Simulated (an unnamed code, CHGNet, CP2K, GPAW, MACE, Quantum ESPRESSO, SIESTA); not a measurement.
# GPAW runs on void in CaCrP2O7 (66 atoms)

Aim: run void in CaCrP2O7 (66 atoms) in GPAW and see how near its forces come to a plane-wave reference.

Method: the method is named at each step, in GPAW 26.7.0.

**1. Starting point**

The cell holds 66 atoms: 6 Ca, 6 Cr, 12 P and 42 O. Cell: a = 12.624 Å, b = 12.998 Å, c = 6.916 Å, α = 83.1°, β = 88.4°, γ = 67.7°. It derives from CaCrP2O7 (P-1 (measured, COD)), repeated 2×2×1. P-1 (COD entry) CaCrP2O7 (cell 6.312, 6.499, 6.916, 83.12, 88.37, 67.72), 2 x 2 x 1 conventional cells, the 2 Ca, 2 Cr, 4 P, 14 O nearest the centre removed; not relaxed, displaced by a Gaussian of 0.02 Å. Then every atom was moved at random, 0.03 Å r.m.s. a Cartesian component. Nearest the centre at fractional (0.524, 0.508, 0.525): O26 at 3.97 Å, O46 at 3.97 Å, O28 at 4.14 Å, O42 at 4.23 Å, O13 at 4.24 Å, O66 at 4.28 Å, P40 at 4.39 Å, O29 at 4.41 Å.

The yardstick, on the same geometry:

| Property | Result |
| --- | --- |
| method | Kohn-Sham DFT, PBE, PAW, plane waves (unnamed code); cutoff 420 eV, Γ point, fermi-dirac smearing of 0.05 eV, spin polarised, started with 6 parallel moments, ending at 18.0 μB in the cell; PAW set soft_2 |
| r.m.s. force component | 2.05 eV/Å |
| longest force | 8.499 eV/Å |
| pressure | 3.131 GPa |
| SCF cycles | 64 |
| time | 37 s on 8 threads of Arm Neoverse V2, shared host |
| CPU time | 4.7 min |

**2. PBE, LCAO dzp, h 0.18 Å**

Method: Kohn-Sham DFT, PBE, PAW, atomic orbitals (dzp).

File run.py:

```python
import numpy as np
from ase.io import read
from gpaw import GPAW, FermiDirac

atoms = read("structure.xyz")
atoms.calc = GPAW(
    mode="lcao",
    basis="dzp",
    h=0.18,
    xc="PBE",
    kpts={"size": (1, 1, 1), "gamma": True},
    occupations=FermiDirac(0.05),
    maxiter=200,
    symmetry={"point_group": False},
    txt="gpaw.txt",
)
energy = atoms.get_potential_energy(force_consistent=True)
forces = atoms.get_forces()
print(f"energy {energy:.6f} eV")
print("forces (eV/A)")
for i, (a, f) in enumerate(zip(atoms, forces)):
    print(f"{i:4d} {a.symbol:2s} {f[0]:10.5f} {f[1]:10.5f} {f[2]:10.5f}")
print(f"Fermi level {atoms.calc.get_fermi_level():.4f} eV")
for k in range(len(atoms.calc.get_ibz_k_points())):
    for s in range(atoms.calc.get_number_of_spins()):
        e = atoms.calc.get_eigenvalues(kpt=k, spin=s)
        n = np.searchsorted(e, atoms.calc.get_fermi_level())
        print(f"k {k} spin {s} levels about the Fermi level:", np.round(e[max(n - 6, 0):n], 4).tolist(), "|", np.round(e[n:n + 6], 4).tolist())
```

File structure.xyz:

```xyz
66
Lattice="12.62400 0.00000 0.00000 4.92797 12.02760 0.00000 0.19673 0.81471 6.86503" Properties=species:S:1:pos:R:3:initial_magmoms:R:1 pbc="T T T"
Ca 5.23745 1.85179 2.67475 0.0
Ca 3.68381 4.96731 4.17785 0.0
Cr 2.02117 0.73762 1.03346 3.0
P 6.29213 2.91081 6.11139 0.0
P 2.68027 4.00838 0.76470 0.0
P 2.19753 1.78997 4.31158 0.0
O 5.37176 1.79211 5.33900 0.0
O 3.52187 4.94366 1.47221 0.0
O 1.40471 2.92863 5.23390 0.0
O 6.43282 1.53041 0.55655 0.0
O 2.54160 5.28443 6.18313 0.0
O 3.22031 2.69053 3.71707 0.0
O 5.74637 4.14901 3.15167 0.0
O 2.63196 0.78185 5.28985 0.0
O 1.27581 1.28319 3.30977 0.0
O 5.80990 4.27521 6.01809 0.0
O 3.15876 2.55546 0.89863 0.0
Ca 6.20884 10.93945 4.26771 0.0
Cr 4.48761 6.82816 1.06902 3.0
Cr 9.39080 12.00560 5.79518 3.0
P 5.15919 10.07403 0.82154 0.0
P 4.63746 7.92636 4.33307 0.0
P 9.33285 10.93271 2.53862 0.0
O 6.05939 10.99900 1.56282 0.0
O 3.76701 8.89848 5.19497 0.0
O 10.14787 9.86866 1.65612 0.0
O 4.85811 11.32476 6.27999 0.0
O 5.71007 8.72383 3.64828 0.0
O 5.13173 6.72303 5.23836 0.0
O 8.83177 12.06696 1.58129 0.0
O 3.69615 7.22639 3.31993 0.0
O 10.16207 11.55272 3.51050 0.0
O 8.22773 10.32569 5.99674 0.0
O 5.69636 8.49730 0.82428 0.0
Ca 11.59277 1.83751 2.62738 0.0
Cr 8.39886 0.85121 1.02879 3.0
Cr 13.20332 5.97533 5.73045 3.0
P 12.61811 2.89807 5.98480 0.0
P 8.48745 1.88810 4.35202 0.0
P 13.16723 4.94451 2.51418 0.0
O 11.76022 1.89411 5.36035 0.0
O 7.68683 2.94041 5.22676 0.0
O 13.95929 3.96314 1.68379 0.0
O 12.79271 1.60611 0.57117 0.0
O 8.97670 0.78130 5.27001 0.0
O 12.60343 6.06484 1.57333 0.0
O 7.58414 1.28710 3.33963 0.0
O 14.03623 5.53426 3.50261 0.0
O 12.14698 4.26183 6.02393 0.0
O 9.48364 2.56407 0.91030 0.0
Ca 13.95275 8.00203 2.67214 0.0
Ca 12.51894 10.98970 4.21176 0.0
Cr 15.67946 12.03143 5.77473 3.0
P 15.07471 8.86009 6.03800 0.0
P 11.45420 9.98163 0.78179 0.0
P 15.58258 10.97606 2.46915 0.0
O 14.15074 7.88745 5.32582 0.0
O 12.32107 10.99363 1.55102 0.0
O 16.45049 9.88519 1.67486 0.0
O 15.31021 7.56450 0.50959 0.0
O 11.25357 11.29356 6.28370 0.0
O 14.46695 10.13248 3.12318 0.0
O 15.10048 12.10951 1.54353 0.0
O 16.54414 11.58001 3.52657 0.0
O 14.58377 10.23631 6.00374 0.0
O 11.92083 8.50766 0.93186 0.0
```

Command:

```bash
OMP_NUM_THREADS=1 python run.py > output.txt
```

Numbers of over 12 decimals in the logs are rounded to 6 here.

The program printed:

```text
energy -435.787284 eV
forces (eV/A)
   0 Ca    0.23074    1.46114    0.17210
   1 Ca    1.85863   -0.06622    0.11741
   2 Cr    0.56618    1.12593    0.03303
   3 P    -1.80055   -1.70220   -5.09454
   4 P    -1.49492   -3.45663   -2.65733
   5 P     0.76965    6.10305    1.50074
   6 O     0.00462   -0.34139    0.11623
   7 O     4.63353    5.07703    3.03279
   8 O     0.58417    0.22820   -0.67634
   9 O     2.36209   -2.29880    5.71527
  10 O    -1.21425    0.13583   -0.23549
  11 O     2.54568    1.07395   -1.17796
  12 O    -0.59690   -0.21857   -0.25851
  13 O     1.46245   -3.98334    3.19829
  14 O    -4.41636   -3.08324   -3.99885
  15 O    -2.02701    3.37231   -0.02624
  16 O    -0.02390   -1.94746   -0.37951
  17 Ca    0.32607   -1.15634    0.12814
  18 Cr    0.65207   -0.02729    0.06454
  19 Cr   -1.39207   -1.72039    0.25473
  20 P     0.95937   -6.40608   -1.46641
  21 P     3.12161   -4.35881    0.71428
  22 P    -7.30832   -5.14999   -4.24780
  23 O     2.21442    2.32546    1.29433
[...]
58 O    -2.00182   -0.50906    0.44893
  59 O     0.55991   -1.15393    4.41204
  60 O    -0.79979    0.81870   -3.79865
  61 O    -0.82512   -0.03919    0.24191
  62 O     0.23435    0.39306   -0.70025
  63 O     0.21805    0.95881    0.49189
  64 O    -2.03366    5.78881   -0.09121
  65 O     1.25876    0.89603   -0.41272
Fermi level 2.7805 eV
k 0 spin 0 levels about the Fermi level: [2.5775, 2.6416, 2.6606, 2.7174, 2.7494, 2.7685] | [2.8751, 2.9402, 3.0411, 3.1064, 3.1709, 3.3612]
k 0 spin 1 levels about the Fermi level: [1.6581, 1.7672, 1.8121, 1.9353, 1.9977, 2.1639] | [4.8379, 4.8839, 4.9447, 4.9861, 5.0368, 5.0741]
```

gpaw.txt:

```text
Input parameters:
  mode=LCAO(),
  basis={'default': 'dzp'},
  h=0.18,
  kpts=MonkhorstPack(size=(1, 1, 1), gamma=True),
  maxiter=200,
  occupations=Occupations(name='fermi-dirac', width=0.05, fixmagmom=False),
  symmetry=Symmetry(point_group=False),
  xc=XC(name='PBE')
Unit cell  # Å
| periodic |         x |         y |        z |   lengths |    angles |
|----------|-----------|-----------|----------|-----------|-----------|
|      yes | 12.624000 |  0.000000 | 0.000000 | 12.624000 | 83.119980 |
|      yes |  4.927970 | 12.027600 | 0.000000 | 12.998002 | 88.369966 |
|      yes |  0.196730 |  0.814710 | 6.865030 |  6.916003 | 67.720018 |
Number of symmetries: 1
Symmetry operations  # r_c * U_cc + t_c -> r_c
|   | kind |            matrix            |
|---|------|------------------------------|
| 0 |  E   |  1, 0, 0,  0, 1, 0,  0, 0, 1 |
BZ-sampling:
  Number of BZ points: 1
  Number of IBZ points: 1
  Monkhorst-Pack size: [1, 1, 1]
  Monkhorst-Pack shift: [0, 0, 0]
[... lines left out ...]
  Fermi-Dirac:
[... lines left out ...]
convergence criteria:
- Maximum [total energy] change in last 3 cyles: 0.0005 eV / valence electron
[... lines left out ...]
|iter:  26| -435.734244 |      c| -1.31 | +18.3177|
|iter:  27| -435.772451 |      c| -1.95 | +17.7944|
|iter:  28| -435.722560c|      c| -1.95 | +18.2623|
|iter:  29| -435.734586c|      c| -2.02 | +18.1857|
|iter:  30| -435.863885c|      c| -2.09 | +18.0452|
[...]
|iter:  52| -435.708946c|      c| -3.99 | +17.9989|
|iter:  53| -435.709152c|      c| -3.76 | +17.9988|
|iter:  54| -435.709299c|      c| -4.27c| +17.9992|
Converged in 54 steps
Energy contributions relative to reference atoms: (reference = -479910.240643)
Energy contributions:
  Kinetic:         401.812524
  Coulomb:        -343.928259
  Zero:              7.693856
  External:          0.000000
  Xc:             -501.209435
  Entropy:          -0.155970
  Spinorbit:         0.000000
  ----------------------------
  Free energy:    -435.787284
  Extrapolated:   -435.709299
dipole moment: (6.298198, 3.289084, -4.099470)  # |e|*Ang
Total magnetic moment: (0.000000, 0.000000, 17.999160)
Local magnetic moments
|        x |        y |         z |
|----------|----------|-----------|
| 0.000000 | 0.000000 |  0.002352 |  # Ca   0
| 0.000000 | 0.000000 |  0.003444 |  # Ca   1
| 0.000000 | 0.000000 |  3.359709 |  # Cr   2
[...]
| 0.000000 | 0.000000 | -0.007340 |  # O   64
| 0.000000 | 0.000000 | -0.011324 |  # O   65
Fermi level: 2.781
Eigenvalues  # (at kpt = [0.000, 0.000, 0.000])
| band index |      eig [eV] | occ [0-1] |      eig [eV] | occ [0-1] |
|------------|---------------|-----------|---------------|-----------|
|          0 |       -38.604 |     1.000 |       -38.604 |     1.000 |
|        ... |               |           |               |           |
|        197 |         1.901 |     1.000 |         4.945 |     0.000 |
|        198 |         1.907 |     1.000 |         4.986 |     0.000 |
[...]
|        211 |         2.717 |     0.780 |         5.357 |     0.000 |
|        ... |               |           |               |           |
|        259 |         9.037 |     0.000 |         9.074 |     0.000 |
Gap: 0.107 eV
Transition (v -> c):
  (s=0, k=0, n=213, [0.00, 0.00, 0.00]) -> (s=0, k=0, n=214, [0.00, 0.00, 0.00])
No difference between direct/indirect transitions
  Init:    11.171  # ╸
```

Banners, paths, timers and routine set-up lines are dropped from the logs unmarked, and long logs keep their key lines alone; longer cuts are marked.

Numbers from this run, and their distance from the reference:

| Item | Value |
| --- | --- |
| r.m.s. force component | 2.483 eV/Å |
| r.m.s. difference of force components | 657.8 meV/Å |
| longest difference of force vectors | 1988 meV/Å |
| force difference over r.m.s. force | 32.08 % |
| slope of forces against the reference's | 1.182 |
| correlation of force components | 0.9759 |

This run lies far from the reference in forces at the same functional. Basis and potentials both differ; the latter hold 408 valence electrons against the reference's 456.

Length of the force difference by element (eV/Å):

```csv
element,atoms,mean,most
Ca,6,0.068,0.091
Cr,6,0.29,0.47
O,42,1.3,2.0
P,12,0.65,1.5
```

Local excerpt of 12 atoms (numbers count through the whole input) about the centre named in the set-up; x, y, z are measured from there.

```csv
atom,x,y,z,distance (Å),bonds,Fx,Fy,Fz (eV/Å)
O26,0.93,3.33,-1.95,3.97,2,-2.64,-0.72,1.04
O46,3.38,-0.47,-2.03,3.97,2,-0.09,-0.15,-0.14
O28,-3.51,2.19,0.04,4.14,2,1.15,2.05,-0.08
O42,-1.53,-3.60,1.62,4.23,2,0.68,0.73,0.25
O13,-3.47,-2.39,-0.45,4.24,2,-0.60,-0.22,-0.26
O66,2.70,1.97,-2.67,4.28,2,1.26,0.90,-0.41
P40,3.95,-1.59,-1.09,4.39,3,-7.61,0.60,-3.14
O29,-4.09,0.19,1.64,4.41,2,-0.64,1.40,0.44
O49,2.93,-2.27,2.42,4.43,2,-1.88,6.77,-0.32
P23,0.11,4.40,-1.06,4.52,3,-7.31,-5.15,-4.25
Cr37,3.98,-0.56,2.13,4.55,3,0.60,0.47,0.63
O33,-0.99,3.79,2.39,4.59,2,1.69,2.91,-0.83
```

Atoms are counted from 1 here, from 0 in the log.

Forces lie 32 % from the reference's.

**3. PBE, plane waves 550 eV**

Method: Kohn-Sham DFT, PBE, PAW, plane waves.

run.py, as its differences from that of step 2:

```diff
@@ -2,3 +2,4 @@
 from ase.io import read
-from gpaw import GPAW, FermiDirac
+from gpaw import GPAW, FermiDirac, PW
+from ase.parallel import parprint as print
 
@@ -6,5 +7,3 @@
 atoms.calc = GPAW(
-    mode="lcao",
-    basis="dzp",
-    h=0.18,
+    mode=PW(550),
     xc="PBE",
@@ -14,2 +13,3 @@
     symmetry={"point_group": False},
+    nbands=272,
     txt="gpaw.txt",
@@ -22,2 +22,6 @@
     print(f"{i:4d} {a.symbol:2s} {f[0]:10.5f} {f[1]:10.5f} {f[2]:10.5f}")
+stress = -atoms.get_stress(voigt=False) * 160.21766
+print("stress (GPa, compression positive)")
+for row in stress:
+    print(" ".join(f"{x:10.4f}" for x in row))
 print(f"Fermi level {atoms.calc.get_fermi_level():.4f} eV")
```

structure.xyz is that of step 2.

Command:

```bash
OMP_NUM_THREADS=1 mpirun -np 4 gpaw python run.py > output.txt
```

The program printed:

```text
energy -469.153825 eV
forces (eV/A)
   0 Ca    0.26030    1.50021    0.18881
   1 Ca    1.86890   -0.05336    0.06236
   2 Cr    0.56989    1.00958    0.18142
   3 P    -1.70099   -1.52829   -4.93653
   4 P    -1.33512   -3.37252   -2.43569
   5 P     0.82369    6.04578    1.34985
[...]
63 O    -0.41747    0.49486   -0.16501
  64 O    -1.54407    4.80603   -0.03919
  65 O     1.01192    1.82021   -0.53589
stress (GPa, compression positive)
   -2.8778    -1.0330     1.9932
   -1.0330    -3.8916     1.9644
    1.9932     1.9644    -0.8046
Fermi level 2.7880 eV
k 0 spin 0 levels about the Fermi level: [2.5907, 2.6336, 2.6809, 2.7347, 2.7623, 2.77] | [2.8681, 2.9344, 3.0686, 3.1128, 3.1798, 3.3952]
k 0 spin 1 levels about the Fermi level: [1.6786, 1.7597, 1.8247, 1.859, 1.9628, 2.1335] | [4.8329, 4.9243, 4.9767, 5.0234, 5.0785, 5.1075]
```

gpaw.txt:

```text
Input parameters:
  mode=PW(ecut=550.0),
  kpts=MonkhorstPack(size=(1, 1, 1), gamma=True),
  maxiter=200,
  nbands=272,
  occupations=Occupations(name='fermi-dirac', width=0.05, fixmagmom=False),
[... lines left out ...]
  Converge bands: occupied
[... lines left out ...]
  Fermi-Dirac:
[... lines left out ...]
convergence criteria:
- Maximum [total energy] change in last 3 cyles: 0.0005 eV / valence electron
[... lines left out ...]
Converged in 62 steps
[... lines left out ...]
  Free energy:    -469.153825
[... lines left out ...]
Fermi level: 2.788
[... lines left out ...]
Gap: 0.098 eV
Transition (v -> c):
  (s=0, k=0, n=213, [0.00, 0.00, 0.00]) -> (s=0, k=0, n=214, [0.00, 0.00, 0.00])
No difference between direct/indirect transitions
Stress tensor  # eV/Ang^3
|         x |         y |         z |
|-----------|-----------|-----------|
|  0.017962 |  0.006448 | -0.012441 |
|  0.006448 |  0.024290 | -0.012261 |
| -0.012441 | -0.012261 |  0.005022 |
```

Against the reference:

- r.m.s. force component: 2.182 eV/Å
- r.m.s. difference of force components: 196.1 meV/Å
- longest difference of force vectors: 689.4 meV/Å
- force difference over r.m.s. force: 9.564 %
- slope of forces against the reference's: 1.062
- correlation of force components: 0.9977
- pressure: -2.525 GPa
- pressure difference: -5.655 GPa

This run lies far from the reference in forces at the same functional. Basis and potentials both differ; the latter hold 408 valence electrons against the reference's 456.

Against the first run (32 %), the force difference from the reference is 9.6 %.

The run ends at a pressure of -2.52 GPa, with forces up to 9.2 eV/Å.

**4. PBE, LCAO sz(dzp), h 0.18 Å**

Method: Kohn-Sham DFT, PBE, PAW, atomic orbitals (sz(dzp)).

run.py, as its differences from that of step 3:

```diff
@@ -2,4 +2,3 @@
 from ase.io import read
-from gpaw import GPAW, FermiDirac, PW
-from ase.parallel import parprint as print
+from gpaw import GPAW, FermiDirac
 
@@ -7,3 +6,5 @@
 atoms.calc = GPAW(
-    mode=PW(550),
+    mode="lcao",
+    basis="sz(dzp)",
+    h=0.18,
     xc="PBE",
@@ -13,3 +14,2 @@
     symmetry={"point_group": False},
-    nbands=272,
     txt="gpaw.txt",
@@ -22,6 +22,2 @@
     print(f"{i:4d} {a.symbol:2s} {f[0]:10.5f} {f[1]:10.5f} {f[2]:10.5f}")
-stress = -atoms.get_stress(voigt=False) * 160.21766
-print("stress (GPa, compression positive)")
-for row in stress:
-    print(" ".join(f"{x:10.4f}" for x in row))
 print(f"Fermi level {atoms.calc.get_fermi_level():.4f} eV")
```

structure.xyz is that of step 3.

Command:

```bash
OMP_NUM_THREADS=1 python run.py > output.txt
```

The program printed:

```text
energy -297.762756 eV
forces (eV/A)
   0 Ca    0.29415    0.77380   -0.18232
   1 Ca    0.94536    0.06880    0.37974
   2 Cr    1.19417    1.13589    0.55931
   3 P    -1.06082   -2.92678   -6.37280
   4 P    -3.06821   -4.39096   -3.05084
   5 P     0.64997    6.85640    2.23800
   6 O    -3.22604   -4.43415   -2.39631
   7 O     9.12923   10.35347    6.66973
   8 O     2.86714    2.38799   -0.88249
   9 O     4.36996   -5.08241   12.37349
  10 O    -2.65561    2.18712   -6.49824
  11 O     7.70463    5.69078   -4.08051
  12 O    -0.45420   -0.14551   -0.18166
  13 O     3.72678   -9.11992    7.62851
  14 O    -9.07508   -5.51524   -8.54864
  15 O    -5.28224   11.31504   -0.61124
  16 O     1.95122   -8.45919    0.18935
  17 Ca   -0.66678   -1.24560   -0.20484
  18 Cr    0.18454   -0.13974    0.52497
  19 Cr   -0.74525   -1.17588   -0.17974
  20 P     1.52195   -7.40372   -1.95600
  21 P     2.83353   -2.99829    1.23414
  22 P   -13.30451  -10.76697   -2.78204
  23 O     6.44762    7.09934    4.80896
[...]
58 O    -3.19974   -3.67871    0.53841
  59 O     2.77027   -3.49344   10.67148
  60 O    -3.11038    3.18047  -10.25026
  61 O    -5.45168   -3.78156    2.89677
  62 O    -1.88393    5.54121   -4.38602
  63 O     4.24261    3.50030    4.46110
  64 O    -4.12006   12.72513   -0.31359
  65 O     3.67603   -5.63192    0.36887
Fermi level 3.3930 eV
k 0 spin 0 levels about the Fermi level: [3.0343, 3.1141, 3.2134, 3.2715, 3.3269, 3.3588] | [3.4147, 3.4781, 3.5084, 3.5819, 3.7858, 3.8829]
k 0 spin 1 levels about the Fermi level: [2.2528, 2.3689, 2.6942, 2.7412, 2.9222, 3.0751] | [5.0796, 5.1383, 5.1728, 5.1986, 5.2163, 5.2463]
```

gpaw.txt:

```text
Input parameters:
  mode=LCAO(),
  basis={'default': 'sz(dzp)'},
  h=0.18,
  kpts=MonkhorstPack(size=(1, 1, 1), gamma=True),
  maxiter=200,
  occupations=Occupations(name='fermi-dirac', width=0.05, fixmagmom=False),
  symmetry=Symmetry(point_group=False),
  xc=XC(name='PBE')
Unit cell  # Å
| periodic |         x |         y |        z |   lengths |    angles |
[... lines left out ...]
  Fermi-Dirac:
[... lines left out ...]
convergence criteria:
- Maximum [total energy] change in last 3 cyles: 0.0005 eV / valence electron
[... lines left out ...]
Converged in 44 steps
[... lines left out ...]
  Free energy:    -297.762756
[... lines left out ...]
Fermi level: 3.393
[... lines left out ...]
|------------|---------------|-----------|---------------|-----------|
|          0 |       -37.443 |     1.000 |       -37.445 |     1.000 |
|        ... |               |           |               |           |
|        196 |         2.407 |     1.000 |         5.138 |     0.000 |
|        197 |         2.451 |     1.000 |         5.173 |     0.000 |
[...]
|        211 |         3.327 |     0.790 |         5.569 |     0.000 |
|        ... |               |           |               |           |
|        259 |         9.945 |     0.000 |         9.979 |     0.000 |
Gap: 0.056 eV
Transition (v -> c):
  (s=0, k=0, n=212, [0.00, 0.00, 0.00]) -> (s=0, k=0, n=213, [0.00, 0.00, 0.00])
No difference between direct/indirect transitions
```

Against the reference:

| Property | Result |
| --- | --- |
| r.m.s. force component | 5.099 eV/Å |
| r.m.s. difference of force components | 3726 meV/Å |
| longest difference of force vectors | 10390 meV/Å |
| force difference over r.m.s. force | 181.7 % |
| slope of forces against the reference's | 1.942 |
| correlation of force components | 0.7807 |

This is a coarse setting, run to see what it loses.

Against the first run (32 %), the force difference from the reference is 182 %, with 330 basis functions against 966: the smaller basis costs accuracy.

[end of part 1 of 2]

[Also dropped from logs without a mark: logging warnings of Python, and SIESTA's first energy breakdown and zero terms.]

[Logs are printed without paths, hosts, clocks, repeated set-up lines and the standing remarks that a program may print on its own settings, such as how far it seeks lower states.]

[Hosts, paths, dates, database ids (printed as entryN), source tags and the programs' standing remarks are cut or masked in the printed files.]

[This study's Quantum ESPRESSO runs used version 7.5.]
